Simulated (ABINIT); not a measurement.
# AgCl (Pm-3m): a self-consistent loop beyond G0W0, cycle by cycle, part 3 of 3

Aim: iterate the self-energy on AgCl (Pm-3m) and follow the gap from cycle to cycle.

ABINIT 10.8.3; LDA and many-body steps on it, plane waves. Known limits of the many-body steps: not at the basis limit; d shell near the gap, gap tends to lie low; no spin-orbit coupling; coarse k mesh.

So far. Step 11 (evGW, cycle 1): Against G0W0 in ABINIT (4×4×4 mesh, 62 bands, screening to 130.6 eV, Godby-Needs plasmon pole), the gap moves by +0.604 eV. Step 14 (evGW, cycle 2): Against the cycle before, the gap moves by +0.071 eV.

### 15. Screening, 4×4×4 mesh, 62 bands, screening to 130.6 eV

This step: RPA screening on LDA, plane waves, norm-conserving pseudopotentials.

run.abi reads:

```
acell 3*1.0 Angstrom
rprim 
  3.433973000000 0.000000000000 0.000000000000
  0.000000000000 3.433973000000 0.000000000000
  0.000000000000 0.000000000000 3.433973000000
ntypat 2
znucl 47 17
natom 2
typat 1 2
xred 
  0.000000000000 0.000000000000 0.000000000000
  0.500000000000 0.500000000000 0.500000000000
pp_dirpath "pseudos"
pseudos "Ag.upf, Cl.upf"
ecut 39
ngkpt 4 4 4
nshiftk 1
shiftk 0 0 0
kptopt 1
chksymbreak 0
istwfk *1
occopt 1
irdwfk 1
optdriver 3
nband 62
ecuteps 4.8
inclvkb 2
awtr 1
symchi 1
gwcalctyp 10
mbpt_sciss 2.257 eV
nqptdm 1
qptdm 
  0 0 0
indata_prefix "in"
outdata_prefix "out"
tmpdata_prefix "tmp"
```

Command:

```
$ OMP_NUM_THREADS=1 mpirun -n 4 abinit run.abi > log
```

Numbers of over 12 decimals in the logs are rounded to 6 here.

Output:

```text
.Version 10.8.3 of ABINIT. v10.8.2 released Aug 2026.

 Symmetries : space group Pm -3 m (#221); Bravais cP (primitive cubic)
[... echo of the input left out ...]
== DATASET  1 ==================================================================
-   mpi_nproc: 4, omp_nthreads: 1 (-1 if OMP is not activated)

--- !DatasetInfo
iteration_state: {dtset: 1, }
dimensions: {natom: 2, nkpt: 10, mband: 62, nsppol: 1, nspinor: 1, nspden: 1, mpw: 3197, }
cutoff_energies: {ecut:  39.0, pawecutdg:  -1.0, }
[...]
[... chi0 elements left out ...]
 For q-point:  0.000010 0.000020 0.000030
  dielectric constant =   5.6979
  dielectric constant without local fields =   6.0224

  Average fulfillment of the sum rule on Im[epsilon] for q-point    1 :     52.04  [%]
[... wings left out ...]
== END DATASET(S) ==============================================================
================================================================================

 -outvars: echo values of variables after computation  --------
           etotal      0.0000000000E+00
            nband          62
             nkpt          10
          spgroup         221
 [... the other variables as echoed above ...]

 Calculation completed.
```

Elapsed: 4.8 s, on 4 MPI ranks of Arm Neoverse V1, shared host; peak memory 0.47 GiB; 19 s of CPU time.

This step gave:

```yaml
eps_infinity_with_local_fields_on_this_mesh_along_the_program_s_q_direction: 5.698
the_same_without_local_fields: 6.022
plasma_frequency: 29.75 eV
plane_waves_in_the_screening_matrix: 147
```

This screening uses the functional's bands under a rigid shift, the mean opening of the cycle before.

### 16. Screening, 4×4×4 mesh, 62 bands, screening to 130.6 eV

This step: RPA screening on LDA from quasiparticle energies, plane waves, norm-conserving pseudopotentials.

Edit run.abi of step 15 so:

```diff
@@ -29,7 +29,15 @@
 symchi 1
+irdqps 1
 gwcalctyp 10
-mbpt_sciss 2.257 eV
-nqptdm 1
+nqptdm 9
 qptdm 
-  0 0 0
+  0.2500000000 0.0000000000 0.0000000000
+  0.5000000000 0.0000000000 0.0000000000
+  0.2500000000 0.2500000000 0.0000000000
+  0.5000000000 0.2500000000 0.0000000000
+  0.5000000000 0.5000000000 0.0000000000
+  0.2500000000 0.2500000000 0.2500000000
+  0.5000000000 0.2500000000 0.2500000000
+  0.5000000000 0.5000000000 0.2500000000
+  0.5000000000 0.5000000000 0.5000000000
 indata_prefix "in"
```

mrgscr.stdin reads:

```
2
merged
q0_SCR
out_SCR
1
```

Command:

```
$ OMP_NUM_THREADS=1 mpirun -n 4 abinit run.abi > log; mrgscr < mrgscr.stdin
```

Output:

```text
.Version 10.8.3 of ABINIT. v10.8.2 released Aug 2026.

 Symmetries : space group Pm -3 m (#221); Bravais cP (primitive cubic)
[... echo of the input left out ...]
== DATASET  1 ==================================================================
-   mpi_nproc: 4, omp_nthreads: 1 (-1 if OMP is not activated)

--- !DatasetInfo
iteration_state: {dtset: 1, }
dimensions: {natom: 2, nkpt: 10, mband: 62, nsppol: 1, nspinor: 1, nspden: 1, mpw: 3197, }
cutoff_energies: {ecut:  39.0, pawecutdg:  -1.0, }
[...]
q-point number  1        q = ( 0.250000, 0.000000, 0.000000) [r.l.u.]
--------------------------------------------------------------------------------
[... chi0 elements left out ...]
  Average fulfillment of the sum rule on Im[epsilon] for q-point    2 :     73.73  [%]

--------------------------------------------------------------------------------
  q-point number  2        q = ( 0.500000, 0.000000, 0.000000) [r.l.u.]
--------------------------------------------------------------------------------
[... chi0 elements left out ...]
  Average fulfillment of the sum rule on Im[epsilon] for q-point    3 :     64.76  [%]

 [... 7 further q-points ...]
```

Elapsed: 13 s, on 4 MPI ranks; peak memory 0.57 GiB.

Numbers from this step:

| Property | Result |
| --- | --- |
| plasma frequency | 29.75 eV |
| plane waves in the screening matrix | 147 |

This screening reads the quasiparticle levels of the cycle before.

### 17. evGW, cycle 3

This step: evGW on LDA, plane waves, norm-conserving pseudopotentials.

Edit run.abi of step 16 so:

```diff
@@ -23,12 +23,10 @@
 irdwfk 1
-optdriver 3
+optdriver 4
 nband 62
-ecuteps 4.8
-inclvkb 2
-awtr 1
-symchi 1
-irdqps 1
 gwcalctyp 10
-nqptdm 9
-qptdm 
+ecutsigx 39
+symsigma 1
+nkptgw 10
+kptgw 
+  0.0000000000 0.0000000000 0.0000000000
   0.2500000000 0.0000000000 0.0000000000
@@ -42,2 +40,17 @@
   0.5000000000 0.5000000000 0.5000000000
+bdgw 
+  6 32
+  6 32
+  6 32
+  6 32
+  6 32
+  6 32
+  6 32
+  6 32
+  6 32
+  6 32
+ecuteps 4.8
+irdscr 1
+ppmodel 1
+irdqps 1
 indata_prefix "in"
```

Command:

```
$ OMP_NUM_THREADS=1 mpirun -n 4 abinit run.abi > log
```

Output:

```text
.Version 10.8.3 of ABINIT. v10.8.2 released Aug 2026.

 Symmetries : space group Pm -3 m (#221); Bravais cP (primitive cubic)
[... echo of the input left out ...]
== DATASET  1 ==================================================================
-   mpi_nproc: 4, omp_nthreads: 1 (-1 if OMP is not activated)

--- !DatasetInfo
iteration_state: {dtset: 1, }
dimensions: {natom: 2, nkpt: 10, mband: 62, nsppol: 1, nspinor: 1, nspden: 1, mpw: 3197, }
cutoff_energies: {ecut:  39.0, pawecutdg:  -1.0, }
[...]
.  kptgw no:  3; Maximum DeltaE = (   0.028   0.000) for band index: 27
[...]
.  kptgw no:  9; Maximum DeltaE = (   0.015  -0.007) for band index: 27
.  kptgw no: 10; Maximum DeltaE = (   0.014  -0.010) for band index: 25

== END DATASET(S) ==============================================================
================================================================================

 -outvars: echo values of variables after computation  --------
           etotal      0.0000000000E+00
            nband          62
             nkpt          10
          spgroup         221
 [... the other variables as echoed above ...]

 Calculation completed.
```

Elapsed: 2.3 min, on 4 MPI ranks; peak memory 1.8 GiB; 9 min of CPU time.

Numbers from this step:

| Item | Value |
| --- | --- |
| quasiparticle gap on the mesh | 2.392 eV |
| gap of the density functional on the mesh | 0.2732 eV |
| k of the valence top | 0.5, 0, 0 |
| k of the conduction bottom | 0, 0, 0 |
| least direct quasiparticle gap on the computed points | 3.963 eV |

Against the cycle before, the gap moves by +0.013 eV.

### 18. Screening, 4×4×4 mesh, 62 bands, screening to 130.6 eV

This step: RPA screening on LDA, plane waves, norm-conserving pseudopotentials.

run.abi reads:

```
acell 3*1.0 Angstrom
rprim 
  3.433973000000 0.000000000000 0.000000000000
  0.000000000000 3.433973000000 0.000000000000
  0.000000000000 0.000000000000 3.433973000000
ntypat 2
znucl 47 17
natom 2
typat 1 2
xred 
  0.000000000000 0.000000000000 0.000000000000
  0.500000000000 0.500000000000 0.500000000000
pp_dirpath "pseudos"
pseudos "Ag.upf, Cl.upf"
ecut 39
ngkpt 4 4 4
nshiftk 1
shiftk 0 0 0
kptopt 1
chksymbreak 0
istwfk *1
occopt 1
irdwfk 1
optdriver 3
nband 62
ecuteps 4.8
inclvkb 2
awtr 1
symchi 1
gwcalctyp 10
mbpt_sciss 2.271 eV
nqptdm 1
qptdm 
  0 0 0
indata_prefix "in"
outdata_prefix "out"
tmpdata_prefix "tmp"
```

Output:

```text
.Version 10.8.3 of ABINIT. v10.8.2 released Aug 2026.

 Symmetries : space group Pm -3 m (#221); Bravais cP (primitive cubic)
[... echo of the input left out ...]
== DATASET  1 ==================================================================
-   mpi_nproc: 4, omp_nthreads: 1 (-1 if OMP is not activated)

--- !DatasetInfo
iteration_state: {dtset: 1, }
dimensions: {natom: 2, nkpt: 10, mband: 62, nsppol: 1, nspinor: 1, nspden: 1, mpw: 3197, }
cutoff_energies: {ecut:  39.0, pawecutdg:  -1.0, }
[...]
[... chi0 elements left out ...]
 For q-point:  0.000010 0.000020 0.000030
  dielectric constant =   5.6885
  dielectric constant without local fields =   6.0124

  Average fulfillment of the sum rule on Im[epsilon] for q-point    1 :     52.06  [%]
[... wings left out ...]
== END DATASET(S) ==============================================================
================================================================================

 -outvars: echo values of variables after computation  --------
           etotal      0.0000000000E+00
            nband          62
             nkpt          10
          spgroup         221
 [... the other variables as echoed above ...]

 Calculation completed.
```

The job ended after 4.6 s (4 MPI ranks; peak memory 0.47 GiB).

This step gave:

```
ε∞ with local fields, on this mesh, along the program's q direction : 5.689
the same without local fields                                       : 6.012
plasma frequency                                                    : 29.75 eV
plane waves in the screening matrix                                 : 147
```

This screening uses the functional's bands under a rigid shift, the mean opening of the cycle before.

### 19. Screening, 4×4×4 mesh, 62 bands, screening to 130.6 eV

This step: RPA screening on LDA from quasiparticle energies, plane waves, norm-conserving pseudopotentials.

Edit run.abi of step 18 so:

```diff
@@ -29,7 +29,15 @@
 symchi 1
+irdqps 1
 gwcalctyp 10
-mbpt_sciss 2.271 eV
-nqptdm 1
+nqptdm 9
 qptdm 
-  0 0 0
+  0.2500000000 0.0000000000 0.0000000000
+  0.5000000000 0.0000000000 0.0000000000
+  0.2500000000 0.2500000000 0.0000000000
+  0.5000000000 0.2500000000 0.0000000000
+  0.5000000000 0.5000000000 0.0000000000
+  0.2500000000 0.2500000000 0.2500000000
+  0.5000000000 0.2500000000 0.2500000000
+  0.5000000000 0.5000000000 0.2500000000
+  0.5000000000 0.5000000000 0.5000000000
 indata_prefix "in"
```

mrgscr.stdin is that of step 16.

Command:

```
$ OMP_NUM_THREADS=1 mpirun -n 4 abinit run.abi > log; mrgscr < mrgscr.stdin
```

Output:

```text
.Version 10.8.3 of ABINIT. v10.8.2 released Aug 2026.

 Symmetries : space group Pm -3 m (#221); Bravais cP (primitive cubic)
[... echo of the input left out ...]
== DATASET  1 ==================================================================
-   mpi_nproc: 4, omp_nthreads: 1 (-1 if OMP is not activated)

--- !DatasetInfo
iteration_state: {dtset: 1, }
dimensions: {natom: 2, nkpt: 10, mband: 62, nsppol: 1, nspinor: 1, nspden: 1, mpw: 3197, }
cutoff_energies: {ecut:  39.0, pawecutdg:  -1.0, }
[...]
q-point number  1        q = ( 0.250000, 0.000000, 0.000000) [r.l.u.]
--------------------------------------------------------------------------------
[... chi0 elements left out ...]
  Average fulfillment of the sum rule on Im[epsilon] for q-point    2 :     73.80  [%]

--------------------------------------------------------------------------------
  q-point number  2        q = ( 0.500000, 0.000000, 0.000000) [r.l.u.]
--------------------------------------------------------------------------------
[... chi0 elements left out ...]
  Average fulfillment of the sum rule on Im[epsilon] for q-point    3 :     64.81  [%]

 [... 7 further q-points ...]
```

It took 12 s on 4 MPI ranks; peak memory 0.57 GiB.

Numbers from this step:

```yaml
plasma_frequency: 29.75 eV
plane_waves_in_the_screening_matrix: 147
```

This screening reads the quasiparticle levels of the cycle before.

### 20. evGW, cycle 4

This step: evGW on LDA, plane waves, norm-conserving pseudopotentials.

Edit run.abi of step 19 so:

```diff
@@ -23,12 +23,10 @@
 irdwfk 1
-optdriver 3
+optdriver 4
 nband 62
-ecuteps 4.8
-inclvkb 2
-awtr 1
-symchi 1
-irdqps 1
 gwcalctyp 10
-nqptdm 9
-qptdm 
+ecutsigx 39
+symsigma 1
+nkptgw 10
+kptgw 
+  0.0000000000 0.0000000000 0.0000000000
   0.2500000000 0.0000000000 0.0000000000
@@ -42,2 +40,17 @@
   0.5000000000 0.5000000000 0.5000000000
+bdgw 
+  6 32
+  6 32
+  6 32
+  6 32
+  6 32
+  6 32
+  6 32
+  6 32
+  6 32
+  6 32
+ecuteps 4.8
+irdscr 1
+ppmodel 1
+irdqps 1
 indata_prefix "in"
```

Command:

```
$ OMP_NUM_THREADS=1 mpirun -n 4 abinit run.abi > log
```

Output:

```text
.Version 10.8.3 of ABINIT. v10.8.2 released Aug 2026.

 Symmetries : space group Pm -3 m (#221); Bravais cP (primitive cubic)
[... echo of the input left out ...]
== DATASET  1 ==================================================================
-   mpi_nproc: 4, omp_nthreads: 1 (-1 if OMP is not activated)

--- !DatasetInfo
iteration_state: {dtset: 1, }
dimensions: {natom: 2, nkpt: 10, mband: 62, nsppol: 1, nspinor: 1, nspden: 1, mpw: 3197, }
cutoff_energies: {ecut:  39.0, pawecutdg:  -1.0, }
[...]
.  kptgw no:  3; Maximum DeltaE = (  -0.002   0.003) for band index: 27
[...]
.  kptgw no:  9; Maximum DeltaE = (   0.004  -0.008) for band index: 27
.  kptgw no: 10; Maximum DeltaE = (   0.004  -0.010) for band index: 25

== END DATASET(S) ==============================================================
================================================================================

 -outvars: echo values of variables after computation  --------
           etotal      0.0000000000E+00
            nband          62
             nkpt          10
          spgroup         221
 [... the other variables as echoed above ...]

 Calculation completed.
```

It took 2.3 min on 4 MPI ranks; peak memory 1.8 GiB; 9 min of CPU time.

This step gave:

```
quasiparticle gap on the mesh                         : 2.395 eV
gap of the density functional on the mesh             : 0.2732 eV
k of the valence top                                  : 0.5, 0, 0
k of the conduction bottom                            : 0, 0, 0
least direct quasiparticle gap on the computed points : 3.966 eV
```

Against the cycle before, the gap moves by +0.003 eV.

### 21. Side by side

Times are wall times on 4 MPI ranks of Arm Neoverse V1, shared host, good to a factor of about two. A run's time includes the screening step that it read.

| run | mesh | bands | screening cutoff (eV) | DFT gap (eV) | gap on the mesh (eV) | direct (eV) | ε∞ used | time |
| --- | --- | --- | --- | --- | --- | --- | --- | --- |
| G0W0 | 4×4×4 | 62 | 130.6 | 0.273 | 1.704 | 3.290 | 8.35 | 20 s |
| evGW0, cycle 1 | 4×4×4 | 62 | 130.6 | 0.273 | 2.053 | 3.662 | 8.35 | 2.5 min |
| evGW0, cycle 2 | 4×4×4 | 62 | 130.6 | 0.273 | 1.907 | 3.479 | 8.35 | 2.5 min |
| evGW0, cycle 3 | 4×4×4 | 62 | 130.6 | 0.273 | 1.921 | 3.501 | 8.35 | 2.5 min |
| evGW0, cycle 4 | 4×4×4 | 62 | 130.6 | 0.273 | 1.920 | 3.498 | 8.35 | 2.5 min |
| evGW, cycle 1 | 4×4×4 | 62 | 130.6 | 0.273 | 2.308 | 3.886 | 6.08 | 2.6 min |
| evGW, cycle 2 | 4×4×4 | 62 | 130.6 | 0.273 | 2.379 | 3.951 | 5.75 | 2.6 min |
| evGW, cycle 3 | 4×4×4 | 62 | 130.6 | 0.273 | 2.392 | 3.963 | 5.70 | 2.6 min |
| evGW, cycle 4 | 4×4×4 | 62 | 130.6 | 0.273 | 2.395 | 3.966 | 5.69 | 2.5 min |

### 22. Summary of results

| Item | Value |
| --- | --- |
| G0W0 | 1.704 eV |
| evGW0, cycle 1 | 2.053 eV |
| evGW0, cycle 2 | 1.907 eV |
| evGW0, cycle 3 | 1.921 eV |
| evGW0, cycle 4 | 1.920 eV |
| evGW, cycle 1 | 2.308 eV |
| evGW, cycle 2 | 2.379 eV |
| evGW, cycle 3 | 2.392 eV |
| evGW, cycle 4 | 2.395 eV |
| known limits | not at the basis limit; d shell near the gap, gap tends to lie low; no spin-orbit coupling; coarse k mesh |

**Reading.** Only the bands that the input lists are updated; the others, empty or deep, keep the functional's energies or take a rigid shift. The evGW loop starts from the last levels of evGW0, so its cycles and time come on top of those. evGW0 ends at 1.92 eV, +0.22 eV from G0W0, after 4 cycles that took 9.1 min beside the first screening; the last moved the gap by 0.001 eV. evGW ends at 2.40 eV, +0.69 eV from G0W0, after 4 cycles that took 10 min beside the first screening; the last moved the gap by 0.003 eV. The first cycle of evGW0 takes the full correction, without the factor Z, so it overshoots the one-shot value. Bands and cutoff are finite, so the gap is not at the basis limit. The miss can reach some tenths of an eV and take either sign; the mesh is an error of its own. The 4×4×4 mesh is coarse for this cell, which bears on the long-range parts of exchange and screening. In the updated screening the q = 0 part is built from Kohn-Sham bands under a rigid shift, the other q from the quasiparticle levels. A d shell, filled or nearly so, lies near the gap. One-shot GW converges very slowly in bands there, not always from below, and on a semilocal start the gap tends to come out low; starts rich in exact exchange can overshoot instead. The many-body steps are scalar-relativistic: spin-orbit coupling is not in them.

[Paths, hosts, dates, memory and timing lines, banners, echoed tables and standing remarks are left out of the program output.]

[Logs are printed without paths, hosts, clocks, repeated set-up lines and the standing remarks that a program may print on its own settings, such as how far it seeks lower states.]

[Runs of the session that timed out or met a known fault of the program may be left out.]

[Hosts, paths, dates, database ids (printed as entryN), source tags and the programs' standing remarks are cut or masked in the printed files.]

[G0W0 gaps are taken among the corrected bands and points alone; a level outside them can change the order at an edge.]

[Where the unnamed code stands beside ABINIT at settings called matched, ABINIT's density can come from a denser mesh and the files from another edition; pairs whose starting gaps differed by over 0.03 eV were left out, so agreement reads better than it is.]
